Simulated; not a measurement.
# Angle-resolved view of bilayer GeS, part 2 of 3

How far below the vacuum do the levels of bilayer GeS lie, and where along the normal do they sit?

DFT, PBEsol, plane-wave PAW, default files, scalar-relativistic (the session's first sound run).

So far, ionisation potential, upper face (eV): step 3 (relaxing the atoms) 4.97.

**4. Layer-resolved bands, DOS and potential**

This is the main run. States are solved along the surface zone's path and weighed by where they lie along the normal, since photoemission sees the top layers.

input.yaml reads:

```yaml
crystal:
  lattice:
    - [3.646, 0.0, 0.0]
    - [0.0, 4.299, 0.0]
    - [0.0, 0.0, 22.9215398]
  atoms:
    - { symbol: Ge, position: [0.75, 0.8819858709, 0.6654178794] }
    - { symbol: S, position: [0.25, 0.505774212, 0.6548905724] }
    - { symbol: S, position: [0.75, 0.0029122576, 0.5634821416] }
    - { symbol: Ge, position: [0.25, 0.3769045657, 0.5517523476] }
    - { symbol: Ge, position: [0.75, 0.6230954343, 0.4482476524] }
    - { symbol: S, position: [0.25, 0.9970877424, 0.4365178584] }
    - { symbol: S, position: [0.75, 0.494225788, 0.3451094276] }
    - { symbol: Ge, position: [0.25, 0.1180141291, 0.3345821206] }
kpoints:
  mp_grid: { grid: [8, 6, 1] }
scf:
  occupations: { method: fermi_dirac, width: 0.02 }
  n_extra_bands: 11
hamiltonian:
  xc: pbesol
  pseudopotentials: { kind: paw }
output:
  forces: true
  write_potential: true
  volumetric_format: []
  efg: { contact_densities: true }
  dos:
    projected: true
    de: 0.05
    e_range: [-30, 12]
    method: { smearing: { sigma: 0.12, scheme: gaussian } }
  eigenstates:
    kpoints:
      - [0.5, 0.0, 0.0]
      - [0.45833333, 0.0, 0.0]
      - [0.41666667, 0.0, 0.0]
      - [0.375, 0.0, 0.0]
      - [0.33333333, 0.0, 0.0]
      - [0.29166667, 0.0, 0.0]
      # [... 40 more points ...]
      - [0.5, 0.08333333, 0.0]
      - [0.5, 0.04166667, 0.0]
    e_range: [-8.0, 6.0]
    unfold:
      supercell_matrix: [[1, 0, 0], [0, 1, 0], [0, 0, 1]]
      layers:
        axis: 3
        edges: [0.160074, 0.442382, 0.442482, 0.557517, 0.557617, 0.839925]
```

Command:

```console
$ dft run input.yaml --threads 4 --pin off --max-ram 10240MiB --backend cpu --events-out ev --progress --plain --runs-dir out
```

Numbers of over 12 decimals in the logs are rounded to 6 here.

Output:

```text
[...]
Crystal: 8 atoms, lattice volume = 359.276 Å³
Basis set: ecut = 420 eV, 7031 PW (Γ), exchange–correlation on 50×60×320 points (8 copies of the dense FFT grid, shifted against one another)
Bands: 51, of which v1, the nominal top of the filled ones, is band 40 counted from 1 (39 counted from 0)
Symmetry: 4 space group operations
[...]
k-points: 20 of 48
[...]
SCF iter   1: F=—  HF=-20555.670315 eV  |F-HF|=—  |Δ(HF+E_count)|=         —  Δρ=3.35e-3  dr2=7.46e-2  ethr=1.77e-3  ⟨swp⟩=7.5  Hψ=4332  notcnv=0  defer=2
[...]
SCF iter   8: F=-20555.651669 eV  HF=-20555.651668 eV  |F-HF|=9.13e-9  |Δ(HF+E_count)|=   1.30e-7  Δρ=1.60e-6  dr2=8.74e-9  ethr=1.25e-10  ⟨swp⟩=16.4  Hψ=8489  notcnv=0
SCF 1 converged in 8 iterations: F = -20555.651669 eV  dr2 = 8.74e-9
[...]
SCF converged after 8 iterations
Free energy (F): -20555.651669 eV
[...]
Internal energy: -20555.651669 eV  (E = F + TS)
E sigma→0 (E₀):  -20555.651669 eV
Fermi energy:    1.385817 eV
[...]
--- Forces (eV/Å), atoms counted from 1 ---
  atom   1  Ge     0.00000000     0.00747282     0.04021683
  atom   2  S      0.00000000    -0.01157717     0.04674602
  atom   3  S      0.00000000    -0.02228972     0.02542782
  atom   4  Ge     0.00000000     0.03370817     0.00258993
  atom   5  Ge     0.00000000    -0.03370817    -0.00258993
  atom   6  S      0.00000000     0.02228972    -0.02542782
  atom   7  S      0.00000000     0.01157717    -0.04674602
  atom   8  Ge     0.00000000    -0.00747282    -0.04021683
  max |Σ_I F_I| component: 1.39e-17 eV/Å
[...]
atom   1  Ge V_zz =    -8.256933   η = 0.0931   by run symmetry: allowed
            electrostatic potential = -4313.208488 V   contact ρ = 209894.163323 e/Å³
  atom   2  S  V_zz =    -6.115021   η = 0.0506   by run symmetry: allowed
            electrostatic potential = -1626.159424 V   contact ρ = 19703.627567 e/Å³
  atom   3  S  V_zz =    -4.763599   η = 0.0847   by run symmetry: allowed
            electrostatic potential = -1626.008551 V   contact ρ = 19703.607977 e/Å³
  atom   4  Ge V_zz =    -7.926096   η = 0.1992   by run symmetry: allowed
            electrostatic potential = -4313.111406 V   contact ρ = 209892.157007 e/Å³
  atom   5  Ge V_zz =    -7.926096   η = 0.1992   by run symmetry: allowed
            electrostatic potential = -4313.111406 V   contact ρ = 209892.157007 e/Å³
  atom   6  S  V_zz =    -4.763599   η = 0.0847   by run symmetry: allowed
            electrostatic potential = -1626.008551 V   contact ρ = 19703.607977 e/Å³
  atom   7  S  V_zz =    -6.115021   η = 0.0506   by run symmetry: allowed
            electrostatic potential = -1626.159424 V   contact ρ = 19703.627567 e/Å³
  atom   8  Ge V_zz =    -8.256933   η = 0.0931   by run symmetry: allowed
            electrostatic potential = -4313.208488 V   contact ρ = 209894.163323 e/Å³
--- Band table (eV; the first three rows and the last of 20) ---
  k-point 0: bands = [... 36 lower, -0.8979, -0.8493, 0.1289, 0.6802, 2.2462, 3.1847, 3.3641, 3.5570, ... 7 higher]
  k-point 1: bands = [... 36 lower, -0.7514, -0.4218, -0.0393, 0.4759, 2.3926, 3.3288, 3.4700, 3.5631, ... 7 higher]
  k-point 2: bands = [... 36 lower, -0.7545, 0.0260, 0.4175, 0.6315, 2.4303, 2.7601, 2.9900, 3.3635, ... 7 higher]
  k-point 19: bands = [... 36 lower, -1.0229, -1.0229, -0.5231, -0.5231, 3.9854, 3.9854, 4.0411, 4.0411, ... 7 higher]
```

The job ended after 17 s (4 threads of Arm Neoverse V1, shared host; peak memory 1 GiB).

Numbers from this step:

```
free energy                                                         : -20555.6517 eV
Fermi energy                                                        : 1.386 eV
gap on the k-mesh                                                   : 1.412 eV
share of occupied states in no projected shell                      : 0.0039 of the occupied states in the window
ionisation potential, upper face                                    : 4.967 eV
upper vacuum level less the lowest empty level (Kohn–Sham affinity) : 3.595 eV
ionisation potential, lower face                                    : 4.967 eV
gap on the path                                                     : 1.372 eV
```

A(k,E), total over k along the path and E. Zero: valence-band maximum.

Ten even steps from '_' (0.03 eV⁻¹) to '@' (4.96 eV⁻¹), each cell a mean:
```
++++==++**%%##**++****====**@@@@%%**##--==**%%##**@@**@@%%++
********++####++**%%%%##**++++**++++--==++++++**++------++**
##**##++----==********++**%%##**##**++::..______::====--++##
%%%%======::........::****++++**++::______________::++++**##
##**++==::::::----::::..::------..__________________..++##%%
........________________________________________________....
____________________________________________________________
______..::--------::....--==----::..________________________
__..::++==----------==**++==**##@@**::..______________..____
++****==--::....::====--::--==--::****++==--::--==++++**++++
%%**==--::--==++++****++====::......++====++**++==--==**##%%
========++**######**++**%%@@@@%%++==--==++++==++++++==--====
####**++==--::::....::++**%%@@@@==--++==..______....--****##
++++++++==------==++##@@@@**--==##==--====..____::++++******
####++++++**##########==....--==####==++==++::==**++**++####
++++++**##**++======..__..::--::--**--..++**@@##**++**%%**++
__..--::::--------....::::..______--**++==**++****####--..__
______::--::==++==--::..____________==++==++%%##**++..______
________..++**++++--..________________--++==----..__________
________--::____..----..____________________________________
______--::__________::::..__________________________________
____::::______________::::..________________________________
```
Columns: k along the path (Å⁻¹) from 0 to 3.18 (not evenly spaced); rows upwards: E (eV) from -6.99 to 3.70.

A(k,E), top over k along the path and E. Zero: valence-band maximum.

Ten even steps from '_' (0.01 eV⁻¹) to '@' (2.02 eV⁻¹), each cell a mean:
```
++++==++**##****++++++====**@@@@##++**--==**##****%%++%%%%++
++++++**++**##++**%%%%##++====++==++--==++++==++==------++++
****##++--::--++++++**++**##++++****==::..______::====--==**
####======::........::**++==++++++..______________::==++**##
##**==--::::::----::::..::--::::..__________________..++**##
......__________________________________________________....
____________________________________________________________
________..::::::::::....--==----::..________________________
__..::====----::::::==++++==**##@@**::______________________
++****==--::....::--==--::::----::++++====--::--====++++++++
**++==--::--==++++**++====--::......==----==++==------++****
========++**######**++++%%@@@@##++==::================----==
####++====--::::....::++**%%@@@@==::====..________..--****##
++==++++==------==++##@@%%++::--##==----==..____::++++++**++
##**++==++**##########--....--==**##======++::==++++++==**##
++++++******======--..____::::::--**==..==**@@##**==++##**++
__..::::::::----::......::..______::**++==**++++******--..__
______..::::--==--::::..____________--++==++##**++==..______
________..==++====--..________________::====--::..__________
________--::____..::::______________________________________
______::::__________::::..__________________________________
____::::______________::::..________________________________
```
Columns: k along the path (Å⁻¹) from 0 to 3.18 (not evenly spaced); rows upwards: E (eV) from -6.99 to 3.70.

A(k,E), middle over k along the path and E. Zero: valence-band maximum.

Ten even steps from '0' (0.01 eV⁻¹) to '9' (1.47 eV⁻¹), each cell a mean:
```
343355544553234564533576565864
544545534567655544234445422355
656434455554689756421000242246
664341111125544461000000024346
664421112211234410000000001566
011100000000000000000000000010
000000000000000000000000000000
000123333211332210000000000000
002543333345434474200000000000
245321112443223326554333455532
974222344554431111444565434689
333445555433556543234444554233
554432111113456632431000012445
444322112346753354333000133554
654334455563113454453313445456
444554333310123345115565544654
013223332112210003422445556310
000232464321000000443577651000
000016656310000000035533100000
000032001320000000000000000000
000320000122100000000000000000
002200000002110000000000000000
```
Columns: k along the path (Å⁻¹) from 0 to 3.18 (not evenly spaced); rows upwards: E (eV) from -6.99 to 3.70.

Peaks of A(k,E) at the labelled points: for each region the eleven nearest the zero at most, each over 6 % of that point's highest, and the highest may be left out; weight and spread sum the levels within three half widths or 0.3 eV, so near peaks share levels. Peaks of the spectral function, the first 40 of 111 rows:

```csv
point,weight on,E (eV),A (1/eV),weight near the peak,rms spread of levels (eV)
X,total,-3.69,4.861,4,0.22
X,total,-3.25,5.052,4,0.22
X,total,-2.63,5.066,2,0
X,total,-2.15,5.004,2,0
X,total,-1.41,5.374,4,0.155
X,total,-1.11,5.261,4,0.155
X,total,1.79,6.704,4,0.088
X,total,2.39,5.176,2,0
X,total,2.87,4.938,2,0
X,total,3.65,4.527,2,0
X,top,-3.69,1.836,1.5,0.22
X,top,-3.25,1.886,1.5,0.22
X,top,-2.63,1.928,0.757,0
X,top,-2.15,2.051,0.838,0
X,top,-1.39,1.565,1.425,0.148
X,top,-1.11,2.256,1.425,0.148
X,top,1.81,2.554,1.521,0.088
X,top,2.39,1.842,0.7,0
X,top,2.87,1.869,0.761,0
X,top,3.65,1.782,0.79,0
X,middle,-3.69,1.187,0.997,0.22
X,middle,-3.25,1.276,0.997,0.22
X,middle,-2.63,1.208,0.484,0
X,middle,-2.15,0.899,0.322,0
X,middle,-1.41,2.26,1.148,0.101
X,middle,1.71,1.622,0.955,0.088
X,middle,2.39,1.488,0.598,0
X,middle,2.87,1.195,0.477,0
X,middle,3.65,0.958,0.418,0
Γ,total,-3.73,3.157,3,0.187
Γ,total,-3.33,4.534,4,0.237
Γ,total,-1.95,4.932,4,0.203
Γ,total,-1.55,4.817,4,0.203
Γ,total,-0.55,2.481,1,0
Γ,total,0.01,2.409,1,0
Γ,total,1.57,2.351,1,0
Γ,total,2.69,4.076,3,0.152
Γ,total,3.43,3.481,2,0.103
Γ,total,3.57,3.491,2,0.103
Γ,top,-3.73,1.271,1.198,0.191
```

The DOS has structure finer than the step of the table below, so its rows give means over 2 eV, whole bins alone (the curve runs from -26.2 to 4.18 eV). Peaks (eV: height): total -24.2: 147; S 3p -3.7: 4.63, -2.6: 4.92, -2.2: 5.01, -1.1: 3.38; Ge 4p -3.7: 2.08, -1.1: 1.66, 2.7: 4.62, 3.7: 5.72; Ge 4s -8.4: 2.42, -7.8: 3.44, -6.6: 0.782, -1.1: 1.21; S 3s -14.0: 1.66, -13.6: 1.92, -12.4: 5.92.

Table of DOS by E, zero at the valence-band maximum; means over each step; values in states/eV/cell:

```csv
E (eV),total,S 3p,Ge 4p,Ge 4s,S 3s,Ge 3d
-24,20.0,0.00766,0.00138,1.4e-4,0.00515,20.0
-22,0,0,0,0,0,0
-20,0,0,0,0,0,0
-18,0,0,0,0,0,0
-16,0,0,0,0,0,0
-14,1.70,0.0498,0.301,0.281,1.07,0.00127
-12,2.30,0.0314,0.339,0.134,1.78,0.00418
-10,0.00432,0.00129,3.8e-4,0.00233,3.0e-4,0
-8,3.16,0.984,0.165,1.75,0.244,9.4e-4
-6,1.15,0.429,0.182,0.373,0.165,4.5e-4
-4,4.52,2.82,1.36,0.210,0.0940,0.00278
-2,5.11,3.38,1.16,0.420,0.0758,0.00279
0,2.05,1.13,0.432,0.428,0.0235,5.5e-4
2,3.39,0.619,2.09,0.156,0.260,5.2e-4
```

Simulated valence spectra by photon energy, shown to 13 eV, since a deeper line would dwarf them at some energies; the 100 % can be that line's tail at the edge; this run's widths, added to any smearing of the DOS itself: Gaussian 0.2 eV, Lorentzian 0.05 eV plus 0.05 an eV of depth. The intensity by binding energy, zero at the valence-band maximum; values in % of the maximum within 13 eV:

```csv
binding energy (eV),21.2 eV,150 eV,1486.7 eV,2984.3 eV,5950 eV
-1.0,1.08,2.92,1.41,0.993,0.871
-0.5,1.84,3.80,1.97,1.50,1.39
0.0,19.2,23.4,14.9,13.8,14.9
0.5,66.6,72.3,49.7,46.2,48.8
1.0,76.6,79.6,57.2,52.9,54.8
1.5,61.0,62.2,39.6,34.3,33.6
2.0,87.7,88.5,41.2,29.8,24.4
2.5,95.6,95.0,44.1,31.0,24.1
3.0,81.0,79.8,39.9,29.1,23.4
3.5,81.6,78.2,40.6,29.8,23.7
4.0,75.7,71.7,38.7,28.6,22.9
4.5,58.1,56.3,33.2,26.0,22.2
5.0,39.0,40.4,27.4,23.1,21.4
5.5,15.0,21.5,17.7,16.9,17.8
6.0,9.01,19.2,18.7,19.5,22.1
6.5,10.7,24.9,25.9,27.9,32.2
7.0,12.1,28.2,30.3,33.2,39.0
7.5,22.2,49.0,55.8,62.9,75.6
8.0,24.7,53.6,62.9,72.1,87.9
8.5,18.1,40.3,47.8,54.8,66.9
9.0,7.13,19.2,20.2,22.1,26.3
9.5,2.31,10.7,8.80,8.63,9.59
10.0,1.24,9.57,7.11,6.45,6.70
10.5,0.822,10.2,7.63,6.76,6.72
11.0,0.602,12.3,10.1,9.08,8.90
11.5,-,17.9,17.3,16.3,16.0
12.0,-,39.0,45.4,44.6,44.2
12.5,-,77.5,97.5,97.4,97.3
```

Maxima picked by a test of local sharpness, so broad peaks and shoulders can be missing; peaks within 0.45 eV of a curve's cut are left out. Valence peaks, by row:

```csv
photon energy (eV),binding energy (eV),height (% of the maximum within 13 eV),main shell,its share (%)
21.2,7.844,26.46,S 3p,89.69
21.2,3.694,88.38,S 3p,76.32
21.2,2.644,98.49,S 3p,81.91
21.2,2.194,100,S 3p,84.31
21.2,1.094,79.33,S 3p,74.78
21.2,0.5943,68.98,S 3p,78.28
150,24.24,2645,Ge 3d,99.98
150,12.59,79.16,S 3s,81.3
150,7.794,57.75,S 3p,43.73
150,3.694,84.2,S 3p,85.28
150,2.644,97.2,S 3p,88.08
150,2.194,100,S 3p,89.58
150,1.094,82.16,S 3p,77.18
150,0.5443,74.04,S 3p,77.88
1487,24.24,852.7,Ge 3d,99.95
1487,12.59,100,S 3s,85.03
1487,7.844,67.26,Ge 4s,70.93
1487,3.744,44.31,S 3p,44.72
1487,2.644,45.59,S 3p,52.28
1487,2.194,44.67,S 3p,55.71
1487,1.094,58.27,Ge 4s,40.3
2984,24.24,317.9,Ge 3d,99.86
2984,12.59,100,S 3s,86.11
2984,7.844,76.94,Ge 4s,80.67
2984,4.744,26.59,Ge 4p,33.55
2984,3.744,32.62,Ge 4p,38.44
2984,2.644,32.06,S 3p,35.86
2984,2.194,31.01,S 3p,38.7
2984,1.044,53.66,Ge 4s,57.51
5950,24.24,110.4,Ge 3d,99.61
5950,12.59,100,S 3s,85.67
5950,7.844,93.61,Ge 4s,86.91
5950,4.794,23.57,Ge 4s,45.34
5950,4.294,23.19,Ge 4s,38.61
5950,3.744,26.07,Ge 4p,35.39
5950,2.694,24.8,Ge 4s,32.1
5950,1.044,55.54,Ge 4s,72.87
5950,0.5443,49.52,Ge 4s,75.99
```

The planar mean, electrostatic potential oscillates, so the rows of the table below give means over windows of 1 Å about each position, cut where the curve ends. Its maxima inside the range that stand out by 2 % of the span (Å: eV): 9.0: 1.61, 11.5: 2.48, 13.9: 1.61. Its minima: 7.7: -9.81, 10.2: -9.90, 12.8: -9.90, 15.2: -9.81.

From the valence-band maximum. The planar mean, electrostatic potential by z; means over each step:

```csv
z (Å),"planar mean, electrostatic potential (eV)"
0,4.97
1,4.97
2,4.97
3,4.97
4,4.97
5,4.94
6,4.53
7,-1.34
8,-7.77
9,-0.0718
10,-8.15
11,-1.09
12,-1.90
13,-7.78
14,-0.0623
15,-8.15
16,-0.432
17,4.62
18,4.95
19,4.97
20,4.97
21,4.97
22,4.97
```

The intensity has structure finer than the step of the table below, so its rows give means over 2 eV, whole bins alone (the curve runs from -26.2 to 1.38 eV). Peaks (eV: height): Ge K-beta valence -12.9: 29.9, -3.2: 100.0; Ge K-beta valence, E along x -12.8: 33.1, -3.5: 106; Ge K-beta valence, E along y -13.0: 28.4, -2.9: 102; Ge K-beta valence, E along z -13.0: 28.5, -1.3: 111; Ge L3-N1 -7.9: 100.0, -0.9: 49.5.

Shapes are the site's partial DOS without matrix elements, which overweights lines from ligand s bands. The intensity by emission energy less the core level's binding energy, zero at the valence-band maximum; means over each step; 7 of 10 lines; values in % of the unpolarised maximum:

```csv
emission energy less the core level's binding energy (eV),Ge K-beta valence,"Ge K-beta valence, E along x","Ge K-beta valence, E along y","Ge K-beta valence, E along z",Ge L3-N1,S K-beta,"S K-beta, E along x"
-24,1.08,1.08,1.06,1.10,0.434,0.287,0.289
-22,1.42,1.42,1.40,1.45,0.588,0.243,0.243
-20,2.07,2.07,2.03,2.10,0.872,0.288,0.288
-18,3.53,3.52,3.46,3.60,1.52,0.395,0.395
-16,8.27,8.14,8.13,8.54,4.29,0.670,0.659
-14,22.9,23.7,22.4,22.8,16.0,1.85,1.79
-12,23.9,27.1,22.1,22.5,13.5,2.21,2.18
-10,14.1,14.8,13.5,14.1,22.6,5.34,5.63
-8,20.9,20.8,20.7,21.2,85.0,22.6,25.0
-6,42.5,44.2,42.8,40.6,40.1,23.9,24.0
-4,90.7,97.2,91.2,83.7,20.8,74.0,75.1
-2,91.8,75.2,96.2,104,31.7,89.6,88.2
0,48.7,25.9,50.6,69.4,29.1,36.6,26.5
```

(Continued in part 3 of 3.)

[Logs are printed without paths, hosts, clocks, repeated set-up lines and the standing remarks that a program may print on its own settings, such as how far it seeks lower states.]

[Hosts, paths, dates, database ids (printed as entryN), source tags and the programs' standing remarks are cut or masked in the printed files.]

[Maps of the electrostatic potential energy from the program leave out the sawtooth potential of an applied field or a dipole correction, so their vacuum need not be flat; work functions include it.]
